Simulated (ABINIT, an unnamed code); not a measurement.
# BP (F-43m): response to strain, field and displacements

Aim: elastic and dielectric response of BP (F-43m).

Program: ABINIT 10.8.3. Level of theory: DFT LDA, scalar-relativistic, plane waves, PseudoDojo norm-conserving pseudopotentials. Results are calculated unless marked as measured.

The experiments to compare with:

For BP, zinc blende (metal-flux-grown single crystal, 100 K), “Thermal expansion coefficients of high thermal conducting BAs and BP materials” (2019, arxiv:1906.04101) gives, by single-crystal XRD (Mo K-alpha): lattice constant a (cubic a at 100 K) 4.5383 ± 0.0008 Å.

For BP, zinc blende (synthetic BP; powder or crystal not specified, 300 K), “Boron phosphide under pressure: in situ study by Raman scattering and X-ray diffraction” (2015, arxiv:1505.05714) gives, by Raman scattering, 514.5 nm, backscattering: Raman mode (TO at Gamma (T2), ambient spectrum) 794 cm⁻¹ [very weak band; the pressure fit in the same paper quotes about 797 cm-1].

This is a report of a sequence of runs, with most program output left out.

### 1. Set-up

It takes space group F-43m (No. 216, cubic). Conventional cell: a = 4.538 Å, b = 4.538 Å, c = 4.538 Å, α = 90.00°, β = 90.00°, γ = 90.00°. Nearest to B lie 4 P at 1.97 Å. P has 4 B at 1.97 Å nearest. Farther neighbours are not listed.

As a file:

```cif
data_structure
_symmetry_space_group_name_H-M 'P 1'
_symmetry_Int_Tables_number 1
_cell_length_a 3.2089
_cell_length_b 3.2089
_cell_length_c 3.2089
_cell_angle_alpha 60.000
_cell_angle_beta 60.000
_cell_angle_gamma 60.000
_cell_volume 23.36
loop_
_atom_site_label
_atom_site_type_symbol
_atom_site_fract_x
_atom_site_fract_y
_atom_site_fract_z
_atom_site_occupancy
B1 B 0.00000 0.00000 0.00000 1
P2 P 0.25000 0.25000 0.25000 1
```

### 2. A first look

A first run with smearing and empty bands tells whether the crystal has a gap, which decides between fixed occupations and smearing later on.

File probe.abi:

```
# ground state
tolvrs 1.0d-08
prtden 1
prtwf 1

# basis, mesh and filling
ecut 42.0
ecutsm 3.0
ngkpt 6 6 6
nshiftk 1
shiftk 0.0 0.0 0.0
istwfk *1
occopt 7
tsmear 0.005
nband 9
nstep 100
diemac 9.0
prtebands 0
prtgsr 0
useylm 1

# cell and atoms
acell 6.063848758 6.063848758 6.063848758
rprim 
    -0.7071067812 0.0 0.7071067812
    0.0 0.7071067812 0.7071067812
    -0.7071067812 0.7071067812 0.0
ntypat 2
znucl 5 15
natom 2
typat 1 2
xred 
    0.0 0.0 0.0
    0.25 0.25 0.25
pp_dirpath "./pseudo"
pseudos "B.upf, P.upf"
```

On the command line:

```
$ OMP_NUM_THREADS=1 mpirun -n 4 abinit probe.abi > probe.log
```

This step gave:

- volume per atom: 11.68 Å³
- pressure: -5.420 GPa
- gap on the k-mesh: 1.315 eV

A gap of 1.3 eV opens on this mesh, so the crystal is taken as an insulator.

### 3. Relaxing the cell and atoms

The harmonic expansion needs vanishing forces, and a free crystal bears no stress, so cell and atoms are brought to rest. Stress is more sensitive to the basis than forces are: the last 3 Ha under the cutoff are smoothed with ecutsm.

File relax.abi:

```
# relaxation
ionmov 2
optcell 2
dilatmx 1.08
ntime 40
tolmxf 1.0d-05
tolvrs 1.0d-14
prtwf 0
prtden 0
chksymtnons 0

# basis, mesh and filling
ecut 42.0
ecutsm 3.0
ngkpt 10 10 10
nshiftk 1
shiftk 0.0 0.0 0.0
istwfk *1
occopt 1
nband 4
nstep 100
diemac 9.0
prtebands 0
prtgsr 0
useylm 1

# cell and atoms
acell 6.063848758 6.063848758 6.063848758
rprim 
    -0.7071067812 0.0 0.7071067812
    0.0 0.7071067812 0.7071067812
    -0.7071067812 0.7071067812 0.0
ntypat 2
znucl 5 15
natom 2
typat 1 2
xred 
    0.0 0.0 0.0
    0.25 0.25 0.25
pp_dirpath "./pseudo"
pseudos "B.upf, P.upf"
```

On the command line:

```
$ OMP_NUM_THREADS=1 mpirun -n 4 abinit relax.abi > relax.log
```

Step by step:

| step | energy less that of the first step (eV) | largest force (eV/Å) | volume (Å³) |
| --- | --- | --- | --- |
| 1 | 0.0000 | 0.0000 | 23.36 |
| 2 | -0.0103 | 0.0000 | 22.97 |
| 3 | -0.0138 | 0.0000 | 22.57 |
| 4 | -0.0138 | 0.0000 | 22.59 |

| conventional cell, symmetrised | before | after | change |
| --- | --- | --- | --- |
| a (Å) | 4.538 | 4.487 | -1.1 % |
| b (Å) | 4.538 | 4.487 | -1.1 % |
| c (Å) | 4.538 | 4.487 | -1.1 % |
| volume (Å³/atom) | 11.68 | 11.29 | -3.3 % |

The relaxed structure:

```
B P
1.0
    -2.24361    0.00000    2.24361
     0.00000    2.24361    2.24361
    -2.24361    2.24361    0.00000
B P
1 1
Direct
  0.00000 0.00000 0.00000
  0.25000 0.25000 0.25000
```

This step gave:

| Item | Value |
| --- | --- |
| volume per atom | 11.29 Å³ |
| pressure | -0.001871 GPa |

The volume changes by -3.3 % in this run and stands -3.3 % from the first cell.

### 4. Self-consistent run for the response

The response is built on these wavefunctions, so the potential is converged far more tightly than an energy would need. The mesh is shifted off Γ, since shifted meshes converge sums over the zone faster. ecutsm smooths the kinetic energy at the cutoff, which the strain response needs since the basis changes with the cell.

File gs.abi:

```
# ground state
tolvrs 1.0d-16
prtden 1
prtwf 1

# basis, mesh and filling
ecut 42.0
ecutsm 3.0
ngkpt 8 8 8
nshiftk 4
shiftk 
    0.5 0.5 0.5
    0.5 0.0 0.0
    0.0 0.5 0.0
    0.0 0.0 0.5
istwfk *1
occopt 1
nband 4
nstep 100
diemac 9.0
prtebands 0
prtgsr 0
useylm 1

# cell and atoms
acell 5.995999681 5.995999681 5.995999681
rprim 
    -0.7071067812 0.0 0.7071067812
    0.0 0.7071067812 0.7071067812
    -0.7071067812 0.7071067812 0.0
ntypat 2
znucl 5 15
natom 2
typat 1 2
xred 
    0.0 0.0 0.0
    0.25 0.25 0.25
pp_dirpath "./pseudo"
pseudos "B.upf, P.upf"
```

On the command line:

```
$ OMP_NUM_THREADS=1 mpirun -n 4 abinit gs.abi > gs.log
```

This step gave:

| Item | Value |
| --- | --- |
| pressure | -0.005166 GPa |

The cell stands at -0.0052 GPa, close enough for phonons.

### 5. Empty bands

Empty bands on the ground state's density check that the gap assumed so far is there in this cell.

File gap.abi:

```
# empty bands on the ground state's density
iscf -2
getden_filepath "gso_DEN"
tolwfr 1.0d-12
nbdbuf 2
prtwf 0

# basis, mesh and filling
ecut 42.0
ecutsm 3.0
ngkpt 12 12 12
nshiftk 1
shiftk 0.0 0.0 0.0
istwfk *1
occopt 1
nband 8
nstep 100
diemac 9.0
prtebands 0
prtgsr 0
useylm 1

# cell and atoms
acell 5.995999681 5.995999681 5.995999681
rprim 
    -0.7071067812 0.0 0.7071067812
    0.0 0.7071067812 0.7071067812
    -0.7071067812 0.7071067812 0.0
ntypat 2
znucl 5 15
natom 2
typat 1 2
xred 
    0.0 0.0 0.0
    0.25 0.25 0.25
pp_dirpath "./pseudo"
pseudos "B.upf, P.upf"
```

On the command line:

```
$ OMP_NUM_THREADS=1 mpirun -n 4 abinit gap.abi > gap.log
```

Read from the output:

| Item | Value |
| --- | --- |
| gap on the k-mesh | 1.158 eV |

In this cell the gap on the mesh is 1.2 eV, indirect (smallest direct 3.4 eV), so fixed occupations hold.

### 6. Linear response at Γ

The derivative of the wavefunctions by k comes first, since the response to a field is built on it; then the field and the displacements that symmetry doesn't supply are solved at q = 0. Strain perturbations add the elastic and piezoelectric tensors.

It reads the wavefunctions written in step 4.

File dfpt_gamma.abi:

```
ndtset 2

# common to the responses
getwfk_filepath "gso_WFK"
kptopt 2
nqpt 1
qpt 0.0 0.0 0.0
asr 0
chneut 0

# d/dk
rfelfd1 2
rfdir1 1 1 1
iscf1 -3
tolwfr1 1.0d-20

# displacements, field, strain
rfphon2 1
rfatpol2 1 2
rfdir2 1 1 1
rfelfd2 3
getddk2 1
rfstrs2 3
tolvrs2 1.0d-10
prtwf2 0

# basis, mesh and filling
ecut 42.0
ecutsm 3.0
ngkpt 8 8 8
nshiftk 4
shiftk 
    0.5 0.5 0.5
    0.5 0.0 0.0
    0.0 0.5 0.0
    0.0 0.0 0.5
istwfk *1
occopt 1
nband 4
nstep 100
diemac 9.0
prtebands 0
prtgsr 0
useylm 1

# cell and atoms
acell 5.995999681 5.995999681 5.995999681
rprim 
    -0.7071067812 0.0 0.7071067812
    0.0 0.7071067812 0.7071067812
    -0.7071067812 0.7071067812 0.0
ntypat 2
znucl 5 15
natom 2
typat 1 2
xred 
    0.0 0.0 0.0
    0.25 0.25 0.25
pp_dirpath "./pseudo"
pseudos "B.upf, P.upf"
```

On the command line:

```
$ OMP_NUM_THREADS=1 mpirun -n 4 abinit dfpt_gamma.abi > dfpt_gamma.log
```

Numbers from this step:

| Property | Result |
| --- | --- |
| miss of the charge sum rule | 1.31e-4 e |
| largest acoustic frequency at the zone centre before the sum rule | 0.19 cm⁻¹ |
| highest optical zone-centre mode (no LO-TO term) | 821.1 cm⁻¹ |
| lowest optical zone-centre mode | 821.1 cm⁻¹ |
| mean high-frequency dielectric constant | 9.135 |
| largest Born charge in size (third of the trace) | 0.6433 e |

Born charge (rows field, columns displacement), before the sum rule (e), principal values of the symmetric part by kind of site:

| atom | atoms with these values | low | middle | high | mean |
| --- | --- | --- | --- | --- | --- |
| B1 | 1 | -0.6431 | -0.6431 | -0.6431 | -0.6431 |
| P2 | 1 | 0.6433 | 0.6433 | 0.6433 | 0.6433 |

In full for P2:

```
0.6433 0.0000 0.0000
0.0000 0.6433 0.0000
0.0000 0.0000 0.6433
```

High-frequency dielectric tensor:

```
9.14 0.00 0.00
0.00 9.14 0.00
0.00 0.00 9.14
```

The acoustic modes at Γ come out as far as 0.2 cm⁻¹ from zero, where they should vanish, a small numerical error; the Born charges miss their sum rule by 1.3e-4 e, which is good.

### 7. Zone-centre analysis

anaddb reads the merged derivatives, imposes the acoustic sum rule and charge neutrality, and adds the LO-TO term along chosen directions. Relaxed-ion constants follow from the clamped ones, the internal strain and the force constants.

File anaddb.abi:

```
ddb_filepath "gamma_DDB"
output_file "anaddb.abo"
outdata_prefix "anaddb"
asr 1
chneut 1
enunit 2
eivec 1
nph1l 1
qph1l 0.0 0.0 0.0 1.0
dieflag 3
nph2l 3
qph2l 
    1.0 0.0 0.0 0.0
    0.0 0.0 1.0 0.0
    1.0 1.0 1.0 0.0
elaflag 3
instrflag 1
piezoflag 3
```

File mrgddb.in:

```
gamma_DDB
merged
2
dfpt_gammao_DS2_DDB
gso_DDB
```

On the command line:

```
$ mrgddb < mrgddb.in > mrgddb.log
$ OMP_NUM_THREADS=1 anaddb anaddb.abi > anaddb.log
```

This step gave:

| Item | Value |
| --- | --- |
| mean static dielectric constant | 9.302 |
| highest mode moved by the LO-TO term | 828.5 cm⁻¹ |

No LO-TO term; unit eigenvectors of the mass-weighted matrix, from anaddb's displacements. The modes at Γ (shares of kinetic energy by element, %):

| mode | frequency (cm⁻¹) | symmetry | B % | P % |
| --- | --- | --- | --- | --- |
| 1 | 0.0 | acoustic | 26 | 74 |
| 2 | 0.0 | acoustic | 26 | 74 |
| 3 | 0.0 | acoustic | 26 | 74 |
| 4 | 821.1 | T2 | 74 | 26 |
| 5 | 821.1 | T2 | 74 | 26 |
| 6 | 821.1 | T2 | 74 | 26 |

Displacements in mode 4 (821.1 cm⁻¹), the largest set to 1:
```
B1   0.00  0.00 -1.00
P2   0.00  0.00  0.35
```

Trace of the oscillator strength, degenerate modes summed. Lines of the infrared spectrum (strongest = 100):

| position (cm⁻¹) | lines merged | IR intensity, relative |
| --- | --- | --- |
| 821 | 3 | 100 |

Static dielectric tensor (ions relaxed, fixed cell):

```
9.30 0.00 0.00
0.00 9.30 0.00
0.00 0.00 9.30
```

C, clamped ions (GPa):

```
358.5  82.8  82.8   0.0   0.0   0.0
 82.8 358.5  82.8   0.0   0.0   0.0
 82.8  82.8 358.5   0.0   0.0   0.0
  0.0   0.0   0.0 219.2   0.0   0.0
  0.0   0.0   0.0   0.0 219.2   0.0
  0.0   0.0   0.0   0.0   0.0 219.2
```

C, relaxed ions (GPa):

```
358.5  82.8  82.8   0.0   0.0   0.0
 82.8 358.5  82.8   0.0   0.0   0.0
 82.8  82.8 358.5   0.0   0.0   0.0
  0.0   0.0   0.0 195.5   0.0   0.0
  0.0   0.0   0.0   0.0 195.5   0.0
  0.0   0.0   0.0   0.0   0.0 195.5
```

Piezoelectric e, clamped ions (C/m²). Tensor:

| field along | xx | yy | zz | yz | xz | xy |
| --- | --- | --- | --- | --- | --- | --- |
| x | 0 | 0 | 0 | -0.0764 | 0 | 0 |
| y | 0 | 0 | 0 | 0 | -0.0764 | 0 |
| z | 0 | 0 | 0 | 0 | 0 | -0.0764 |

Piezoelectric e, relaxed ions (C/m²). Tensor:

| field along | xx | yy | zz | yz | xz | xy |
| --- | --- | --- | --- | --- | --- | --- |
| x | 0 | 0 | 0 | 0.1106 | 0 | 0 |
| y | 0 | 0 | 0 | 0 | 0.1106 | 0 |
| z | 0 | 0 | 0 | 0 | 0 | 0.1106 |

The rule moves no optical mode by more than 0.1 cm⁻¹.

### 8. Sum rules set otherwise (asr 0)

Without the rule the raw error of the acoustic modes shows.

anaddb.abi: that of step 7 with these lines changed.

```diff
@@ -3,4 +3,4 @@
 outdata_prefix "anaddb"
-asr 1
-chneut 1
+asr 0
+chneut 0
 enunit 2
```

mrgddb.in is that of step 7.

Zone-centre frequencies as printed; negative means imaginary. Modes:

| mode | frequency (cm⁻¹) |
| --- | --- |
| 1 | 0.19 |
| 2 | 0.19 |
| 3 | 0.19 |
| 4 | 821.1 |
| 5 | 821.1 |
| 6 | 821.1 |

### 9. Finite strains in the unnamed code

Finite strains of the cell give the same constants by another road.

This step: DFT LDA, scalar-relativistic, plane waves, PseudoDojo norm-conserving pseudopotentials (unnamed code).

File input.yaml:

```yaml
crystal:
  lattice:
    - [-2.2436119071, 0.0, 2.2436119071]
    - [0.0, 2.2436119071, 2.2436119071]
    - [-2.2436119071, 2.2436119071, 0.0]
  atoms:
    - { symbol: B, position: [0.0, 0.0, 0.0] }
    - { symbol: P, position: [0.25, 0.25, 0.25] }
kpoints:
  mp_grid: { grid: [12, 12, 12] }
hamiltonian:
  xc: lda
  pseudopotentials: { kind: nc, accuracy: standard }
scf:
  occupations: { method: fixed }
output:
  forces: true
  stress: true
  eigenvalues: true
basis:
  ecutwfc: 1142.878
elastic:
  mode: relaxed_ion
```

On the command line:

```
$ dft run input.yaml --threads 4 --pin off --max-ram 8192MiB --backend cpu --events-out ev --progress --plain --runs-dir out
```

Elapsed: 50 s, on 4 threads; peak memory 0.56 GiB; 3.1 min of CPU time.

Read from the output:

```
pressure          : -0.005368 GPa
gap on the k-mesh : 1.157 eV
```

The Voigt bulk modulus by finite strains is 174.7 GPa.

### 10. Side by side

The two runs side by side. Further quantities:

| quantity | ABINIT | unnamed code |
| --- | --- | --- |
| C11 (GPa) | 358.5 | 358.5 |
| C12 (GPa) | 82.85 | 82.85 |
| C13 (GPa) | 82.85 | 82.85 |
| C22 (GPa) | 358.5 | 358.5 |
| C23 (GPa) | 82.85 | 82.85 |
| C33 (GPa) | 358.5 | 358.5 |
| C44 (GPa) | 195.5 | 195.5 |
| C55 (GPa) | 195.5 | 195.5 |
| C66 (GPa) | 195.5 | 195.5 |

### 11. Summary of results

| Property | Result |
| --- | --- |
| space group after relaxation | F-43m |
| volume per atom | 11.3 Å³ |
| highest optical zone-centre mode (no LO-TO term) | 821.1 cm⁻¹ |
| highest mode moved by the LO-TO term | 828.5 cm⁻¹ |
| mean high-frequency dielectric constant | 9.14 |
| largest Born charge in size (third of the trace) | 0.643 e |
| mean static dielectric constant | 9.30 |
| C11, C33, C44, C12 (relaxed ions) | 358.5, 358.5, 195.5, 82.85 GPa |
| imaginary optical modes at the zone centre (no q mesh in this session) | none |

**Reading.** BP (F-43m) has a bulk modulus of 174.7 GPa (Voigt mean, relaxed ions). Its largest piezoelectric constant is 0.11 C/m² in size. At the LDA level the optical modes of BP (F-43m) at the zone centre (no LO-TO term) lie at 821 cm⁻¹. Along the directions run, the highest mode that the macroscopic field moves lies at 829 cm⁻¹. Lattice motion raises the mean dielectric constant from 9.135 to 9.302. Letting the ions relax under strain lowers the stiffness by up to 24 GPa. Strain response and finite strains agree within 0.0 % of the largest constant. The Lyddane-Sachs-Teller relation holds: (ωLO/ωTO)² is 1.02 and ε₀/ε∞ is 1.02. These are harmonic frequencies at zero temperature: anharmonic shifts and linewidths and thermal expansion are left out.

Calculation against experiment:

```
                                      quantity  measured  LDA PseudoDojo norm-conserving, ABINIT
                        lattice constant a (Å)    4.5383                          4.487 (-1.1 %)
Raman mode, TO at Gamma (T2), ambient … (cm⁻¹)       794                            821 (+3.4 %)
```

Measured values from arxiv:1906.04101 (2019) and arxiv:1505.05714 (2015).

Verdict: The lattice constant a is off by -1.1 %: fair agreement. The Raman mode is off by +3.4 %: fair agreement. The grades are ours: good and fair within 0.7 and 1.5 % for the lattice constant a and 3 and 7 % for the Raman mode. Zero-point motion and thermal expansion (measured at up to 300 K) are not in the computed lattice constants and Raman mode.

[Host names and launcher messages were left out of these logs when they were recorded.]

[Logs are printed without paths, hosts, clocks, repeated set-up lines and the standing remarks that a program may print on its own settings, such as how far it seeks lower states.]

[Hosts, paths, dates, database ids (printed as entryN), source tags and the programs' standing remarks are cut or masked in the printed files.]
